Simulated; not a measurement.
**Lattice dynamics of VPbO3 (Pm-3m)**

Aim: the vibrations of VPbO3 (Pm-3m), their spectra, and whether the structure is stable.

Program: an electronic-structure code. Level of theory: DFT PBEsol, scalar-relativistic, plane waves, PAW; PAW set soft_1. Results are calculated unless marked as measured.

### 1. Starting point

The structure is cubic, space group Pm-3m (No. 221). The conventional cell has a = 3.933 Å, b = 3.933 Å, c = 3.933 Å, α = 90.00°, β = 90.00°, γ = 90.00°. Nearest to V lie 6 O at 1.97 Å. Nearest to Pb lie 12 O at 2.78 Å. Nearest to O lie 2 V at 1.97 Å and 4 Pb at 2.78 Å. Farther neighbours and most contacts between anions are not listed.

### 2. Rough relaxation

The start is far from rest, so a relaxation with loose tolerances brings it close first.

input.yaml reads:

```yaml
crystal:
  lattice:
    - [3.932572, 3.932572, 0.0]
    - [3.932572, 0.0, 3.932572]
    - [3.932572, 0.0, -3.932572]
  atoms:
    - { symbol: V, position: [0.5, 0.25, 0.75] }
    - { symbol: V, position: [0.5, 0.75, 0.25] }
    - { symbol: Pb, position: [0.0, 0.0, 0.0] }
    - { symbol: Pb, position: [0.0, 0.5, 0.5] }
    - { symbol: O, position: [0.5, 0.0, 0.5] }
    - { symbol: O, position: [0.5, 0.5, 0.0] }
    - { symbol: O, position: [0.5, 0.0, 0.0] }
    - { symbol: O, position: [0.5, 0.5, 0.5] }
    - { symbol: O, position: [0.0, 0.5, 0.0] }
    - { symbol: O, position: [0.0, 0.0, 0.5] }
kpoints:
  mp_grid: { grid: [6, 6, 6] }
hamiltonian:
  xc: pbesol
  pseudopotentials: { kind: paw, paw: { folder: soft_1 }, xc_functional: pbe }
scf:
  occupations: { method: gaussian, width: 0.1 }
output:
  forces: true
  stress: true
  eigenvalues: true
relax:
  adjacent_minimum: "off"
  f_tol: 0.05
  max_steps: 80
  cell: { stress_tol: 0.5 }
```

Run with:

```sh
$ dft run input.yaml --threads 4 --pin off --max-ram 10240MiB --backend cpu --events-out ev --progress --plain --runs-dir out
```

Numbers of over 12 decimals in the logs are rounded to 6 here.

Log:

```text
The last accepted step is kept in <dir> (removed where the run ends without a failure and the disk answers)
Engine: dft, aarch64-unknown-linux-gnu
Pseudopotentials: kind: paw
Pseudopotential: V, paw, valence charge 13, recommended cutoff 420 eV (normal), soft_1/V.paw
Pseudopotential: Pb, paw, valence charge 14, recommended cutoff 420 eV (normal), soft_1/Pb.paw
[...]
atoms:
    - { symbol: V, position: [0.5, 0.250000, 0.750000] }
    - { symbol: V, position: [0.5, 0.750000, 0.250000] }
    - { symbol: Pb, position: [0, 0, 0] }
    - { symbol: Pb, position: [0, 0.5, 0.5] }
    - { symbol: O, position: [0.5, 0.0, 0.5] }
    - { symbol: O, position: [0.5, 0.5, 0.0] }
    - { symbol: O, position: [0.5, 0, 0] }
    - { symbol: O, position: [0.5, 0.500000, 0.500000] }
    - { symbol: O, position: [0, 0.5, 0.0] }
    - { symbol: O, position: [0, 0.0, 0.5] }
[key lines of the parts left out:]
SCF converged after 7 iterations
Free energy (F): -32654.154513 eV
Fermi energy:    13.532439 eV
P = ⅓ Tr σ = 0.0728 GPa (0.728 kbar)
```

Run time: 8.2 s. Hardware: 4 threads of Arm Neoverse V2, shared host; peak memory 0.53 GiB.

Step by step:

```
step  energy less that of the first step (eV)  largest force component (eV/Å)  pressure (GPa)  volume (Å³)
   1                                   0.0000                          0.0000          -11.78       121.64
   2                                  -0.3247                          0.0000           -0.46       114.14
  3*                                  -0.3079                          0.0000           -0.71       114.14
   4                                  -0.3101                          0.0000            0.08       113.70
  5*                                  -0.3091                          0.0000            0.07       113.70
```

Relaxation steps marked * repeat the geometry before them on a plane-wave basis chosen anew for their cell, so energy and pressure can jump there.

Forces are held to the 96 operations that the run works with; a distortion that breaks them can't arise in this run.

```
     cell as run  before  after  change
           a (Å)   5.561  5.438  -2.2 %
           b (Å)   5.561  5.438  -2.2 %
           c (Å)   5.561  5.438  -2.2 %
volume (Å³/atom)   12.16  11.37  -6.5 %
```

Numbers from this step:

```yaml
pressure: 0.07282 GPa
volume_per_atom: 11.37 Å³
gap_on_the_k_mesh: 0 eV
```

In this step the volume went from 12.16 to 11.37 Å³/atom.

### 3. Relaxation

Harmonic phonons are second derivatives at a point where the forces vanish, and they are wanted at zero stress, so atoms and cell are relaxed first.

input.yaml, the sections that differ from step 2:

```yaml
crystal:
  lattice:
    - [3.8451427355, 3.8451427355, 0.0]
    - [3.8451427355, 0.0, 3.8451427355]
    - [3.8451427355, 0.0, -3.8451427355]
  atoms:
    - { symbol: V, position: [0.5, 0.25, 0.75] }
    - { symbol: V, position: [0.5, 0.75, 0.25] }
    - { symbol: Pb, position: [0.0, 0.0, 0.0] }
    - { symbol: Pb, position: [0.0, 0.5, 0.5] }
    - { symbol: O, position: [0.5, 0.0, 0.5] }
    - { symbol: O, position: [0.5, 0.5, 0.0] }
    - { symbol: O, position: [0.5, 0.0, 0.0] }
    - { symbol: O, position: [0.5, 0.5, 0.5] }
    - { symbol: O, position: [0.0, 0.5, 0.0] }
    - { symbol: O, position: [0.0, 0.0, 0.5] }
kpoints:
  mp_grid: { grid: [10, 10, 10] }
relax:
  adjacent_minimum: "off"
  f_tol: 0.005
  max_steps: 80
  cell: { stress_tol: 0.05 }
# hamiltonian, scf, output: as in step 2
```

Log:

```text
[...]
Crystal: 10 atoms, lattice volume = 113.702 Å³
Basis set: ecut = 420 eV, 2229 PW (Γ), exchange–correlation on 80×80×80 points (8 copies of the dense FFT grid, shifted against one another)
Bands: 55, of which v1, the nominal top of the filled ones, is band 45 counted from 1 (44 counted from 0)
Symmetry: 96 space group operations
[...]
k-points: 47 of 1000
[...]
atoms:
    - { symbol: V, position: [0.5, 0.250000, 0.750000] }
    - { symbol: V, position: [0.5, 0.750000, 0.250000] }
    - { symbol: Pb, position: [0, 0, 0] }
    - { symbol: Pb, position: [0, 0.5, 0.5] }
    - { symbol: O, position: [0.5, 0.0, 0.5] }
    - { symbol: O, position: [0.5, 0.5, 0.0] }
    - { symbol: O, position: [0.5, 0, 0] }
    - { symbol: O, position: [0.5, 0.500000, 0.500000] }
    - { symbol: O, position: [0, 0.5, 0.0] }
    - { symbol: O, position: [0, 0.0, 0.5] }
[key lines of the parts left out:]
SCF converged after 7 iterations
Free energy (F): -32654.153859 eV
Fermi energy:    13.470615 eV
P = ⅓ Tr σ = 0.0084 GPa (0.084 kbar)
```

Elapsed: 12 s, on 4 threads; peak memory 0.63 GiB.

Little changed from the start: no atom moved by 0.005 Å and no cell edge by 0.1 %.

Numbers from this step:

```yaml
pressure: 0.008437 GPa
```

In this step the volume went from 11.37 to 11.37 Å³/atom.

### 4. Relaxing to small forces for the phonons

Phonons need a cell at rest on their own settings, so the relaxation is repeated with tight tolerances on forces and stress on the k mesh and occupations of the first response run.

input.yaml, as its differences from that of step 3:

```diff
@@ -2,5 +2,5 @@
   lattice:
-    - [3.8451427355, 3.8451427355, 0.0]
-    - [3.8451427355, 0.0, 3.8451427355]
-    - [3.8451427355, 0.0, -3.8451427355]
+    - [3.8455701293, 3.8455701293, 0.0]
+    - [3.8455701293, 0.0, 3.8455701293]
+    - [3.8455701293, 0.0, -3.8455701293]
   atoms:
@@ -17,3 +17,3 @@
 kpoints:
-  mp_grid: { grid: [10, 10, 10] }
+  mp_grid: { grid: [12, 12, 12] }
 hamiltonian:
@@ -22,3 +22,3 @@
 scf:
-  occupations: { method: gaussian, width: 0.1 }
+  occupations: { method: methfessel_paxton, width: 0.2 }
 output:
@@ -29,4 +29,4 @@
   adjacent_minimum: "off"
-  f_tol: 0.005
-  max_steps: 80
-  cell: { stress_tol: 0.05 }
+  f_tol: 0.001
+  max_steps: 60
+  cell: { stress_tol: 0.01 }
```

Log:

```text
[...]
Crystal: 10 atoms, lattice volume = 113.740 Å³
Basis set: ecut = 420 eV, 2229 PW (Γ), exchange–correlation on 80×80×80 points (8 copies of the dense FFT grid, shifted against one another)
Bands: 55, of which v1, the nominal top of the filled ones, is band 45 counted from 1 (44 counted from 0)
[... 1 set-up line as in the run before ...]
[...]
k-points: 72 of 1728
[...]
- { symbol: V, position: [0.500000, 0.75, 0.25] }
    - { symbol: Pb, position: [0, 0, 0] }
    - { symbol: Pb, position: [0, 0.500000, 0.500000] }
    - { symbol: O, position: [0.500000, 0.0, 0.500000] }
    - { symbol: O, position: [0.500000, 0.500000, 0.0] }
    - { symbol: O, position: [0.500000, 0, 0] }
    - { symbol: O, position: [0.500000, 0.5, 0.5] }
    - { symbol: O, position: [0, 0.500000, 0.0] }
    - { symbol: O, position: [0, 0.0, 0.500000] }
[key lines of the parts left out:]
SCF converged after 5 iterations
Free energy (F): -32654.146155 eV
Fermi energy:    13.487831 eV
P = ⅓ Tr σ = -0.0020 GPa (-0.020 kbar)
```

Wall time 18 s (4 threads); peak memory 0.71 GiB; 68 s of CPU time.

Little changed from the start: no atom moved by 0.005 Å and no cell edge by 0.1 %.

This step gave:

| Property | Result |
| --- | --- |
| pressure | -0.002031 GPa |

The forces vanish by symmetry and the pressure is -0.002 GPa, within the tolerances set. The cell now holds 11.37 Å³/atom.

### 5. Linear response at the zone centre

The zone centre is the only wavevector solved here; it holds the modes that light can see, as far as symmetry allows. No field response is asked, since the mesh shows no gap.

input.yaml, the sections that differ from step 4:

```yaml
crystal:
  lattice:
    - [3.8454620824, 3.8454620824, 0.0]
    - [3.8454620824, 0.0, 3.8454620824]
    - [3.8454620824, 0.0, -3.8454620824]
  atoms:
    - { symbol: V, position: [0.5, 0.25, 0.75] }
    - { symbol: V, position: [0.5, 0.75, 0.25] }
    - { symbol: Pb, position: [0.0, 0.0, 0.0] }
    - { symbol: Pb, position: [0.0, 0.5, 0.5] }
    - { symbol: O, position: [0.5, 0.0, 0.5] }
    - { symbol: O, position: [0.5, 0.5, 0.0] }
    - { symbol: O, position: [0.5, 0.0, 0.0] }
    - { symbol: O, position: [0.5, 0.5, 0.5] }
    - { symbol: O, position: [0.0, 0.5, 0.0] }
    - { symbol: O, position: [0.0, 0.0, 0.5] }
output:
  eigenvalues: true
phonons:
  method: dfpt
# kpoints, hamiltonian, scf: as in step 4
# relax: removed
```

Log:

```text
zone centre: on kpoints.mp_grid the ground state, and the responses unless they are solved on pairs of k-points, stand on 476 of the mesh's 1728 k-points, reduced under 2 symmetry operations, with k and −k counted as one. Each operation leaves every solved displacement unchanged or reverses it
[...]
Crystal: 10 atoms, lattice volume = 113.730 Å³
Basis set: ecut = 420 eV, 2229 PW (Γ), exchange–correlation on 80×80×80 points (8 copies of the dense FFT grid, shifted against one another)
Bands: 55, of which v1, the nominal top of the filled ones, is band 45 counted from 1 (44 counted from 0)
[... 1 set-up line as in the run before ...]
k-points: 476 of 1728 (irreducible under 2 space group operations, time reversal used)
[...]
SCF iter   1: F=—  HF=-32655.938518 eV  |F-HF|=—  |Δ(HF+E_count)|=         —  Δρ=7.37e-2  dr2=9.91e0  ethr=3.10e-3  ⟨swp⟩=5.5  Hψ=92153  notcnv=0
[...]
SCF iter  12: F=-32654.146155 eV  HF=-32654.146155 eV  |F-HF|=3.64e-12  |Δ(HF+E_count)|=  1.09e-11  S|Δr|=    0.00e0  Δρ=3.65e-8  dr2=1.34e-12  ethr=1.00e-12  ⟨swp⟩=12.2  Hψ=128155  notcnv=0
SCF 1 converged in 12 iterations: F = -32654.146155 eV  dr2 = 1.34e-12
[...]
DFPT response loops at Γ: preconditioner auto → Kerker (q_TF=auto, 2.624 Å⁻¹) (partly filled bands, converged f_vac=0.000); β = 1.00, the filter's whole step (`scf.mixing.beta` (0.50) is not read by the response loops under this deck's `scf.mixing.preconditioner`; to damp them name `kerker` or `kerker_dos`, under which they read `scf.mixing.beta`, and type it under 1.00, their step now; both keys bind the ground state too); Broyden in place of MSR1
the response loops of the zone centre start from zero, take more passes and end by a threshold: the memory limit or budget leaves too little room for the subspace of the ground state's own states beside the solves, or none could be made (phonons.method)
SCF converged after 12 iterations
[...]
Free energy (F): -32654.146155 eV
[...]
Internal energy: -32654.147258 eV  (E = F + TS)
E sigma→0 (E₀):  -32654.146431 eV
Entropy (-TS):   0.001104 eV (0.110 meV/atom)
Fermi energy:    13.487832 eV
[...]
--- Band table (eV; the first three rows and the last of 476) ---
  k-point 0: bands = [... 41 lower, 11.3034, 11.3034, 11.3034, 12.6282, 12.6282, 12.6282, 14.6413, 14.6413, ... 6 higher]
  k-point 1: bands = [... 41 lower, 11.2706, 11.2706, 11.2797, 12.7101, 12.7168, 12.7168, 14.5976, 14.6208, ... 6 higher]
  k-point 2: bands = [... 41 lower, 11.1739, 11.1739, 11.2105, 12.9324, 12.9383, 12.9383, 14.4726, 14.5616, ... 6 higher]
  k-point 475: bands = [... 41 lower, 10.6595, 11.3633, 11.9901, 12.6251, 14.4138, 14.4138, 14.4474, 14.4474, ... 6 higher]
--- Phonons (Γ-DFPT): 4 representative perturbations + reference, on 476 of 1728 k-points (Σ response iterations 36) ---
  k mesh reduced under 2 symmetry operations, with k and −k counted as one. Each operation leaves every solved displacement unchanged or reverses it
  ASR residual: 8.119e-5 → 0.000e0 eV/Å²; symmetrization residual: 1.572e-5 eV/Å²
  ASR residual per site (eV/Å²): 1.92e-5 1.92e-5 8.12e-5 8.12e-5 2.05e-5 2.05e-5 2.05e-5 2.05e-5 2.05e-5 2.05e-5
  Γ frequencies (cm⁻¹): 0.00 0.00 0.00 72.94 72.94 72.94 78.12 78.12 78.12 107.14 107.14 107.14 325.96 325.96 325.96 328.04 328.04 328.04 361.54 361.54 361.54 410.45 410.45 410.45 511.02 511.02 511.02 546.44 546.44 707.72
  non-analytic LO–TO correction: not included (Born effective charges unavailable; polar crystals: no LO–TO splitting at Γ)
```

Elapsed: 14 min, on 4 threads; peak memory 7.7 GiB.

In the SCF lines HF is the Harris–Foulkes energy and dr2 the Hartree energy of the density residual, in eV; the loop may stop once dr2 is under the threshold and the program's other checks hold. Hψ counts applications of the Hamiltonian.

This step gave:

* sum-rule residual before enforcement: 8.12e-5 eV/Å²
* highest optical mode at the zone centre (no LO-TO term): 707.7 cm⁻¹
* lowest optical zone-centre mode: 72.94 cm⁻¹

Patterns of degenerate modes are one choice out of their space. Modes at Γ, with each element's share of the kinetic energy:

```
mode  frequency (cm⁻¹)  V %  Pb %  O %
   1               0.0   17    68   16
   2               0.0   17    68   16
   3               0.0   17    68   16
   4              72.9    0   100    0
   5              72.9    0   100    0
   6              72.9    0   100    0
   7              78.1   25    32   43
   8              78.1   25    32   43
   9              78.1   25    32   43
  10             107.1    0     0  100
  11             107.1    0     0  100
  12             107.1    0     0  100
  13             326.0    0     0  100
  14             326.0    0     0  100
  15             326.0    0     0  100
  16             328.0   58     0   42
  17             328.0   58     0   42
  18             328.0   58     0   42
  19             361.5  100     0    0
  20             361.5  100     0    0
  21             361.5  100     0    0
  22             410.4    0     0  100
  23             410.4    0     0  100
  24             410.4    0     0  100
  25             511.0    0     0  100
  26             511.0    0     0  100
  27             511.0    0     0  100
  28             546.4    0     0  100
  29             546.4    0     0  100
  30             707.7    0     0  100
```

Displacements in mode 6 (72.9 cm⁻¹), the largest set to 1:
```
V1   0.00  0.00  0.00
V2   0.00  0.00  0.00
Pb3 -1.00 -0.10  0.63
Pb4  1.00  0.10 -0.63
O5   0.00 -0.06  0.01
O6   0.00  0.06 -0.01
O7   0.01  0.09  0.00
O8  -0.01 -0.09  0.00
O9  -0.06  0.00  0.09
O10  0.06  0.00 -0.09
```

Displacements in mode 20 (361.5 cm⁻¹), the largest set to 1:
```
V1   0.09  0.95 -1.00
V2  -0.09 -0.95  1.00
Pb3  0.00  0.00  0.00
Pb4  0.00  0.00  0.00
O5   0.00  0.00  0.00
O6   0.00  0.00  0.00
O7   0.00  0.00  0.00
O8   0.00  0.00  0.00
O9   0.00  0.00  0.00
O10  0.00  0.00  0.00
```

Before it was imposed, the acoustic sum rule was missed by 8.1e-5 eV/Å². Small misses are needed for a sound result but don't prove that mesh and cutoff are converged. The lowest optical mode is real, 72.9 cm⁻¹.

### 6. Another isotope, element O, natural mass 15.999 amu

An isotope changes the mass and not the force constants, so no new electronic calculation is needed; the shifts show which modes move this element.

The same force constants with the mass of O changed from 15.999 to 17.999 u (phonopy, no LO-TO term). Both lists are sorted by frequency; levels can cross, so a row need not hold one and the same mode. Modes under 3 cm⁻¹ are left out. Isotope shifts, by row:

```
    q  rank  natural mass (cm⁻¹)  changed mass (cm⁻¹)
0 0 0     4                72.94                72.94
0 0 0     5                72.94                72.94
0 0 0     6                72.94                72.94
0 0 0     7                78.12                76.14
0 0 0     8                78.12                76.14
0 0 0     9                78.12                76.14
0 0 0    10                107.1                  101
0 0 0    11                107.1                  101
0 0 0    12                107.1                  101
0 0 0    13                  326                307.3
0 0 0    14                  326                307.3
0 0 0    15                  326                307.3
0 0 0    16                  328                320.4
0 0 0    17                  328                320.4
0 0 0    18                  328                320.4
0 0 0    19                361.5                361.5
0 0 0    20                361.5                361.5
0 0 0    21                361.5                361.5
0 0 0    22                410.4                  387
0 0 0    23                410.4                  387
0 0 0    24                410.4                  387
0 0 0    25                  511                481.9
0 0 0    26                  511                481.9
0 0 0    27                  511                481.9
0 0 0    28                546.4                515.2
0 0 0    29                546.4                515.2
0 0 0    30                707.7                667.2
```

A mode of this element alone would shift by -5.72 %. The highest zone-centre frequency without the field goes from 707.7 to 667.2 cm⁻¹ (-5.7 %). The product of the frequency ratios over all optical modes at Γ is 0.357; the product rule, (m/m′)^(3k/2) (M′/M)^(3/2) with k = 6 such atoms and M the mass of the cell, gives 0.357.

### 7. Isotope substitution, element Pb, natural mass 207.2 amu

The same for Pb, from 207.20 to 203.97 u.

A mode of this element alone would shift by +0.79 %. The highest zone-centre frequency without the field goes from 707.7 to 707.7 cm⁻¹ (+0.0 %). The product of the frequency ratios over all optical modes at Γ is 1.032; the product rule, (m/m′)^(3k/2) (M′/M)^(3/2) with k = 2 such atoms and M the mass of the cell, gives 1.032.

### 8. Summary of results

```
space group after relaxation (within 0.01 Å)            : Pm-3m
volume per atom                                         : 11.4 Å³
electronic character                                    : no gap on this mesh
highest optical mode at the zone centre (no LO-TO term) : 708 cm⁻¹
lowest optical zone-centre mode                         : 72.9 cm⁻¹
imaginary modes at Γ (the only wavevector solved)       : none
```

No mode at the zone centre of the cell as run is imaginary. The optical modes at Γ span 73 to 708 cm⁻¹. No dispersion was computed. The highest mode in this list at Γ, 707.7 cm⁻¹, is mostly motion of O (100 % of the kinetic energy). The runs keep the cell of 10 atoms of a magnetic order that was tried, a multiple of the chemical cell, so that Γ here also holds zone-boundary modes of the chemical cell. Some magnetic starts kept moments in single points, but the one carried on lost them, and the others were not relaxed, so the runs shown are non-magnetic; if the real compound is magnetic, its cell and modes can differ much. With no gap, or one that is small against the smearing, the frequencies hang on the k mesh and the smearing, most of all near Kohn anomalies. The phonon runs are without spin polarisation, although V often carries a moment. Spin-orbit coupling is left out, which can matter for the heavy elements here. The PAW files were made for PBE and serve the other functionals too. These are harmonic frequencies at zero temperature: anharmonic shifts, linewidths and thermal expansion are left out.

[Logs are printed without paths, hosts, clocks, repeated set-up lines and the standing remarks that a program may print on its own settings, such as how far it seeks lower states.]

[Hosts, paths, dates, database ids (printed as entryN), source tags and the programs' standing remarks are cut or masked in the printed files.]
